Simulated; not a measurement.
# WS2 (model structure): what the settings do to the optical spectrum

Aim: to see which settings the spectrum of WS2 (model structure) depends on, and what each costs. The structure is a model built here, which may or may not match a known phase.

Program: an electronic-structure code. Level of theory: DFT, PBE, plane-wave PAW, default files, scalar-relativistic, independent-particle optical response without local fields. Results are calculated unless marked as measured.

### Step 1. Starting point

The cell holds 3 atoms: 1 W and 2 S. Its edges and angles: a = 3.223 Å, b = 3.223 Å, c = 30.084 Å, α = 90.0°, β = 90.0°, γ = 60.0°. All Mo replaced by W in a single layer of MoS2. Vacuum lies along c. The height across the vacuum is the one that the program set for its solve, not the one typed.

Coordinates:

```cif
data_structure
_symmetry_space_group_name_H-M 'P 1'
_symmetry_Int_Tables_number 1
_cell_length_a 3.2225
_cell_length_b 3.2225
_cell_length_c 30.0842
_cell_angle_alpha 90.000
_cell_angle_beta 90.000
_cell_angle_gamma 60.000
_cell_volume 270.56
loop_
_atom_site_label
_atom_site_type_symbol
_atom_site_fract_x
_atom_site_fract_y
_atom_site_fract_z
_atom_site_occupancy
W1 W 0.66667 0.66667 0.31723 1
S2 S 0.00000 0.00000 0.26491 1
S3 S 0.00000 0.00000 0.36935 1
```

### Step 2. Relaxation

Spectra hang on bond lengths, so the cell is first brought to its minimum.

This step: DFT, PBE, plane-wave PAW, default files, scalar-relativistic, relaxation.

File input.yaml:

```yaml
crystal:
  lattice:
    - [3.22250549, 0.0, 0.0]
    - [1.61125275, 2.79077163, 0.0]
    - [0.0, 0.0, 19.08115]
  atoms:
    - { symbol: W, position: [0.66666667, 0.66666667, 0.50016434] }
    - { symbol: S, position: [0.0, 0.0, 0.41766492] }
    - { symbol: S, position: [0.0, 0.0, 0.58233508] }
  periodic: [true, true, false]
kpoints:
  mp_grid: { grid: [10, 10, 1] }
scf:
  occupations: { method: fermi_dirac, width: 0.05 }
hamiltonian:
  xc: pbe
  pseudopotentials: { kind: paw }
output:
  forces: true
  stress: true
relax:
  f_tol: 0.02
  max_steps: 50
  cell: {}
```

Command:

```sh
dft run input.yaml --threads 4 --pin off --max-ram 8192MiB --backend cpu --events-out ev --progress --plain --runs-dir out
```

Numbers of over 12 decimals in the logs are rounded to 6 here.

What it wrote:

```text
[...]
cell:  # Å, volume = 264.8517 Å³
    - [3.188356, -2.8561602322691675e-9, 0]
    - [1.594178, 2.761198, 0]
    - [0, 0, 30.084192]
  atoms:
    - { symbol: W, position: [0.666667, 0.666667, 0.317164] }
    - { symbol: S, position: [-1.4181162131837423e-16, -9.670583705660598e-17, 0.264980] }
    - { symbol: S, position: [-1.418641178865967e-16, -9.662709220429943e-17, 0.369348] }
[key lines of the parts left out:]
SCF converged after 7 iterations
Free energy (F): -12191.437038 eV
Fermi energy:    -4.765082 eV
P = ½ c Tr σ = -0.0155 N/m
```

Run time: 3.1 s. Hardware: 4 threads of AMD EPYC 9R45, shared host; peak memory 0.58 GiB; 9.5 s of CPU time.

With the open boundary the program solves in a cell lengthened to 30.1 Å along the normal; volumes below are of that cell.

Step by step:

| step | energy less that of the first step (eV) | largest force component (eV/Å) | volume (Å³) |
| --- | --- | --- | --- |
| 1 | 0.0000 | 0.2766 | 270.56 |
| 2 | -0.0135 | 0.0406 | 262.86 |
| 3 | -0.0146 | 0.0178 | 264.85 |
| 4* | -0.0144 | 0.0178 | 264.85 |

Relaxation steps marked * repeat the geometry before them on a plane-wave basis chosen anew for their cell, so energy and pressure can jump there.

The run keeps the 6 symmetry operations that it works with, so distortions that break them were not tested.

| cell as run | before | after | change |
| --- | --- | --- | --- |
| a (Å) | 3.223 | 3.188 | -1.1 % |
| b (Å) | 3.223 | 3.188 | -1.1 % |

Final coordinates:

```xyz
3
Lattice="3.1884 0.0000 0.0000 1.5942 2.7612 0.0000 0.0000 0.0000 30.0842" Properties=species:S:1:pos:R:3
W     3.1884    1.8408    9.5416
S     0.0000    0.0000    7.9717
S     0.0000    0.0000   11.1115
```

The relaxation ends with a largest force component of 0.018 eV/Å.

### Step 3. Spectrum

The spectrum is a sum over vertical transitions between filled and empty bands at the fixed density, so many empty bands are needed.

This step: DFT, PBE, plane-wave PAW, default files, scalar-relativistic, independent-particle optical response without local fields.

File input.yaml:

```yaml
crystal:
  lattice:
    - [3.1883564018, -2.9e-09, 0.0]
    - [1.5941782034, 2.7611976389, 0.0]
    - [0.0, 0.0, 18.14]
  atoms:
    - { symbol: W, position: [0.6666666667, 0.6666666667, 0.5000003343] }
    - { symbol: S, position: [0.0, 0.0, 0.4134561633] }
    - { symbol: S, position: [0.0, 0.0, 0.5865438367] }
kpoints:
  mp_grid: { grid: [10, 10, 1] }
scf:
  occupations: { method: fixed }
hamiltonian:
  xc: pbe
  pseudopotentials: { kind: paw }
output:
  optics:
    e_range: [0, 15]
    de: 0.05
    sigma: 0.1
    nscf_kmesh: { grid: [18, 18, 1] }
    bands: { spectra_wanted_up_to: 15 }
```

What it wrote:

```text
[...]
Crystal: 3 atoms, lattice volume = 159.699 Å³
Basis set: ecut = 420 eV, 3145 PW (Γ)
Bands: 17, of which v1, the nominal top of the filled ones, is band 13 counted from 1 (12 counted from 0)
[...]
k-points: 14 of 100 (time reversal used)
[...]
SCF 1 converged in 9 iterations: F = -12191.437239 eV  dr2 = 7.54e-12
[...]
SCF converged after 9 iterations
Free energy (F): -12191.437239 eV
[...]
Fermi energy:    -0.145521 eV
[...]
(head of the table of spectra)
# eps_inf(xx yy zz) = 5.567632 5.567632 3.371107
# eps_inf_bands = all
# eps_inf_summed_bands(xx yy zz) = 5.549381 5.549381 3.354038
# eps_inf_completed(xx yy zz) = 5.567632 5.567632 3.371107
# k_sum = mesh_cells
# eps2_relative_error = 0.0008
# eps_inf_relative_error = 0.0038
# f_sum_n_eff(xx yy zz) = 21.111578 21.111578 21.307165 of n_electrons = 26.000000
# f_sum_n_eff_momentum_only(xx yy zz) = 22.102045 22.102045 22.266533
# n_bands = 49
# n_bands_set_by = photon_energy
# valid_up_to_ev = 20.315384
# evaluated_top_ev = 99.600000
# all_electron_strengths = true
# band_completion = completed
# lanczos_steps = 8
# wanted_up_to_ev = 15.000000
# change_inside_cells = 0.0003 (estimated)
```

It took 7.4 s on 4 threads; peak memory 1 GiB.

Read-outs, printed or worked out from the files:

| Item | Value |
| --- | --- |
| static polarisability along x | 6.594 Å |
| onset (0.5 % absorbance, or the direct gap if higher) | 1.803 eV |
| strongest absorbance peak | 3.045 eV |
| peak absorbance | 25.03 % |
| least direct gap on the mesh | 1.803 eV |
| bands summed | 49 |
| spectra valid up to | 20.32 eV |
| program's estimate of the k-sum error in Im epsilon | 0.08 % |
| electrons in the f-sum | 21.11 |

The absorbance of the free sheet, E ∥ x or y has structure finer than the step of the table below, so its rows give means over 0.5 eV, whole bins alone (the curve runs from 0 to 15 eV). Peaks (eV: height): 3.05: 25.0, 4.10: 19.0, 5.70: 18.0, 6.60: 18.6, 7.35: 17.1, 10.25: 14.6, 11.30: 16.5.

The absorbance of the free sheet, E ∥ x or y by photon energy; means over each step:

| photon energy (eV) | absorbance of the free sheet, E ∥ x or y (%) |
| --- | --- |
| 1.0 | 0 |
| 1.5 | 0.0861 |
| 2.0 | 3.69 |
| 2.5 | 7.10 |
| 3.0 | 20.6 |
| 3.5 | 12.6 |
| 4.0 | 14.5 |
| 4.5 | 16.8 |
| 5.0 | 16.2 |
| 5.5 | 15.7 |
| 6.0 | 14.8 |
| 6.5 | 15.6 |
| 7.0 | 14.5 |
| 7.5 | 12.2 |
| 8.0 | 9.60 |
| 8.5 | 11.5 |
| 9.0 | 8.76 |
| 9.5 | 10.6 |
| 10.0 | 12.7 |
| 10.5 | 11.7 |
| 11.0 | 13.6 |
| 11.5 | 12.9 |
| 12.0 | 11.4 |
| 12.5 | 10.9 |
| 13.0 | 10.9 |
| 13.5 | 8.41 |
| 14.0 | 8.89 |
| 14.5 | 6.97 |

### Step 4. Uniaxial strain, x +6.0 %

Deforming the cell changes overlaps and with them gaps and oscillator strengths.

input.yaml: that of step 3 with these lines changed.

```diff
@@ -2,4 +2,4 @@
   lattice:
-    - [3.1883564018, -2.9e-09, 0.0]
-    - [1.5941782034, 2.7611976389, 0.0]
+    - [3.3796577859, -2.9e-09, 0.0]
+    - [1.6898288956, 2.7611976389, 0.0]
     - [0.0, 0.0, 18.14]
```

What it wrote:

```text
[...]
Crystal: 3 atoms, lattice volume = 169.281 Å³
Basis set: ecut = 420 eV, 3365 PW (Γ)
Bands: 17, of which v1, the nominal top of the filled ones, is band 13 counted from 1 (12 counted from 0)
[...]
k-points: 31 of 100 (time reversal used)
[...]
SCF 1 converged in 9 iterations: F = -12191.291513 eV  dr2 = 3.58e-12
[...]
SCF converged after 9 iterations
Free energy (F): -12191.291513 eV
[...]
Fermi energy:    -0.309259 eV
[...]
(head of the table of spectra)
# eps_inf(xx yy zz) = 6.004808 5.775849 3.317823
# eps_inf_bands = all
# eps_inf_summed_bands(xx yy zz) = 5.986150 5.757478 3.300617
# eps_inf_completed(xx yy zz) = 6.004808 5.775849 3.317823
# k_sum = mesh_cells
# eps2_relative_error = 0.0007
# eps_inf_relative_error = 0.0037
# f_sum_n_eff(xx yy zz) = 21.004416 21.010973 21.180591 of n_electrons = 26.000000
# f_sum_n_eff_momentum_only(xx yy zz) = 21.973071 22.006454 22.160873
# n_bands = 50
# n_bands_set_by = photon_energy
# valid_up_to_ev = 20.332125
# evaluated_top_ev = 98.650000
# all_electron_strengths = true
# band_completion = completed
# lanczos_steps = 9
# wanted_up_to_ev = 15.000000
# change_inside_cells = 0.0004 (estimated)
```

Run time: 16 s. Hardware: 4 threads; peak memory 1.4 GiB.

Numbers from this step:

```
static polarisability along x                         : 7.225 Å
onset (0.5 % absorbance, or the direct gap if higher) : 1.513 eV
strongest absorbance peak                             : 3.099 eV
peak absorbance                                       : 22.74 %
least direct gap on the mesh                          : 1.513 eV
bands summed                                          : 50
spectra valid up to                                   : 20.33 eV
program's estimate of the k-sum error in Im epsilon   : 0.07 %
electrons in the f-sum                                : 21.00
```

The atoms keep their fractional positions in the strained cell; they aren't relaxed.

The static polarisability goes from 6.59 to 7.22 Å, the least direct gap goes from 1.80 to 1.51 eV, the onset goes from 1.80 to 1.51 eV and the strongest peak goes from 3.05 to 3.10 eV, at 2.1 times the base run's time.

### Step 5. Functional r2SCAN

Against step 3, at the same geometry, the functional and the cutoff change.

One rung up from the GGA: a meta-GGA.

This step: DFT, r2SCAN, plane-wave PAW, default files, scalar-relativistic, independent-particle optical response without local fields.

input.yaml, the sections that differ from step 4:

```yaml
crystal:
  lattice:
    - [3.1883564018, -2.9e-09, 0.0]
    - [1.5941782034, 2.7611976389, 0.0]
    - [0.0, 0.0, 18.14]
  atoms:
    - { symbol: W, position: [0.6666666667, 0.6666666667, 0.5000003343] }
    - { symbol: S, position: [0.0, 0.0, 0.4134561633] }
    - { symbol: S, position: [0.0, 0.0, 0.5865438367] }
hamiltonian:
  xc: r2scan
  pseudopotentials: { kind: paw }
# kpoints, scf, output: as in step 4
```

Total energies of two functionals don't compare. The cutoff isn't typed and follows the default for these files.

What it wrote:

```text
[...]
Crystal: 3 atoms, lattice volume = 159.699 Å³
Basis set: ecut = 500 eV, 4057 PW (Γ), exchange–correlation on 96×96×540 points (64 copies of the dense FFT grid, shifted against one another)
Bands: 17, of which v1, the nominal top of the filled ones, is band 13 counted from 1 (12 counted from 0)
[...]
k-points: 14 of 100 (time reversal used)
[...]
SCF 1 converged in 10 iterations: F = -12211.609682 eV  dr2 = 1.23e-12
[...]
SCF converged after 10 iterations
Free energy (F): -12211.609682 eV
[...]
Fermi energy:    -0.314971 eV
[...]
(head of the table of spectra)
# eps_inf(xx yy zz) = 5.197339 5.197339 3.188205
# eps_inf_bands = all
# eps_inf_summed_bands(xx yy zz) = 5.179322 5.179322 3.171344
# eps_inf_completed(xx yy zz) = 5.197339 5.197339 3.188205
# k_sum = mesh_cells
# eps2_relative_error = 0.0008
# eps_inf_relative_error = 0.0038
# f_sum_n_eff(xx yy zz) = 22.004076 22.004076 22.228697 of n_electrons = 26.000000
# f_sum_n_eff_momentum_only(xx yy zz) = 20.965486 20.965486 21.122330
# n_bands = 48
# n_bands_set_by = photon_energy
# valid_up_to_ev = 19.978121
# evaluated_top_ev = 102.000000
# all_electron_strengths = true
# band_completion = completed
# lanczos_steps = 8
# wanted_up_to_ev = 15.000000
# change_inside_cells = 0.0002 (estimated)
```

Elapsed: 13 s, on 4 threads; peak memory 1.4 GiB; 51 s of CPU time.

Numbers from this step:

- static polarisability along x: 6.059 Å
- onset (0.5 % absorbance, or the direct gap if higher): 1.924 eV
- strongest absorbance peak: 3.208 eV
- peak absorbance: 24.95 %
- least direct gap on the mesh: 1.924 eV
- bands summed: 48
- spectra valid up to: 19.98 eV
- program's estimate of the k-sum error in Im epsilon: 0.08 %
- electrons in the f-sum: 22.00

The absorbance of the free sheet has structure finer than the step of the table below, so its rows give means over 0.5 eV, whole bins alone (the curve runs from 0 to 15 eV). Peaks (eV: height): base run 3.05: 25.0, 4.10: 19.0, 5.70: 18.0, 6.60: 18.6, 7.35: 17.1, 10.25: 14.6, 11.30: 16.5; functional r2SCAN 3.20: 24.9, 4.45: 19.3, 6.05: 18.3, 7.00: 18.5, 10.80: 15.3, 11.95: 18.0, 12.85: 14.1.

The runs together. Table of absorbance of the free sheet by photon energy; means over each step:

| photon energy (eV) | base run (%) | functional r2SCAN (%) |
| --- | --- | --- |
| 1.0 | 0 | 0 |
| 1.5 | 0.0861 | 0.00176 |
| 2.0 | 3.69 | 2.82 |
| 2.5 | 7.10 | 4.38 |
| 3.0 | 20.6 | 17.9 |
| 3.5 | 12.6 | 16.2 |
| 4.0 | 14.5 | 9.11 |
| 4.5 | 16.8 | 16.5 |
| 5.0 | 16.2 | 17.3 |
| 5.5 | 15.7 | 15.0 |
| 6.0 | 14.8 | 15.8 |
| 6.5 | 15.6 | 13.8 |
| 7.0 | 14.5 | 16.0 |
| 7.5 | 12.2 | 14.4 |
| 8.0 | 9.60 | 10.4 |
| 8.5 | 11.5 | 9.20 |
| 9.0 | 8.76 | 10.4 |
| 9.5 | 10.6 | 8.63 |
| 10.0 | 12.7 | 10.9 |
| 10.5 | 11.7 | 11.9 |
| 11.0 | 13.6 | 12.8 |
| 11.5 | 12.9 | 12.0 |
| 12.0 | 11.4 | 15.8 |
| 12.5 | 10.9 | 10.9 |
| 13.0 | 10.9 | 12.6 |
| 13.5 | 8.41 | 11.1 |
| 14.0 | 8.89 | 10.3 |
| 14.5 | 6.97 | 8.98 |

The static polarisability goes from 6.59 to 6.06 Å, the least direct gap goes from 1.80 to 1.92 eV, the onset goes from 1.80 to 1.92 eV and the strongest peak goes from 3.05 to 3.21 eV, at 1.8 times the base run's time.

### Step 6. Runs side by side

Times are for 4 threads of AMD EPYC 9R45, shared host. The series side by side:

| no. | run | static polarisability along x (Å) | onset (0.5 % absorbance, or the direct gap if higher) (eV) | strongest absorbance peak (eV) | time | memory (GiB) |
| --- | --- | --- | --- | --- | --- | --- |
| 1 | spectrum | 6.594 | 1.803 | 3.045 | 7.4 s | 1.0 |
| 2 | uniaxial strain, x +6.0 % | 7.225 | 1.513 | 3.099 | 16 s | 1.4 |
| 3 | functional r2SCAN | 6.059 | 1.924 | 3.208 | 13 s | 1.4 |

### Step 7. Outcome

| Item | Value |
| --- | --- |
| static polarisability along x | 6.59 Å |
| onset (0.5 % absorbance, or the direct gap if higher) | 1.80 eV |
| strongest absorbance peak | 3.05 eV |
| peak absorbance | 25.0 % |

**Reading.** The static polarisability moves most in “uniaxial strain, x +6.0 %” (+10 %) and “functional r2SCAN” (-8 %). Lines 0.1 eV wide carry a tail of absorption under the direct gap, past the threshold already at 1.71 eV. Across the runs of step 6 the static polarisability along x runs from 6.06 Å (functional r2SCAN) to 7.22 Å (uniaxial strain, x +6.0 %), while the wall time spans a factor of 2.1. Excitons and phonon-assisted transitions are missing, and so are local fields; PBE gaps are as a rule too small, which pulls the onset down and the polarisability up. In the base run ε includes the program's bounded estimate of what the bands above those summed add. Spin-orbit coupling is left out although heavy atoms are present. In the base run the cell is 18.1 Å high, and the in-plane polarisability is (ε − 1) times that height over 4π; a run in another cell uses its own height.

[Logs are printed without paths, hosts, clocks, repeated set-up lines and the standing remarks that a program may print on its own settings, such as how far it seeks lower states.]

[Hosts, paths, dates, database ids (printed as entryN), source tags and the programs' standing remarks are cut or masked in the printed files.]
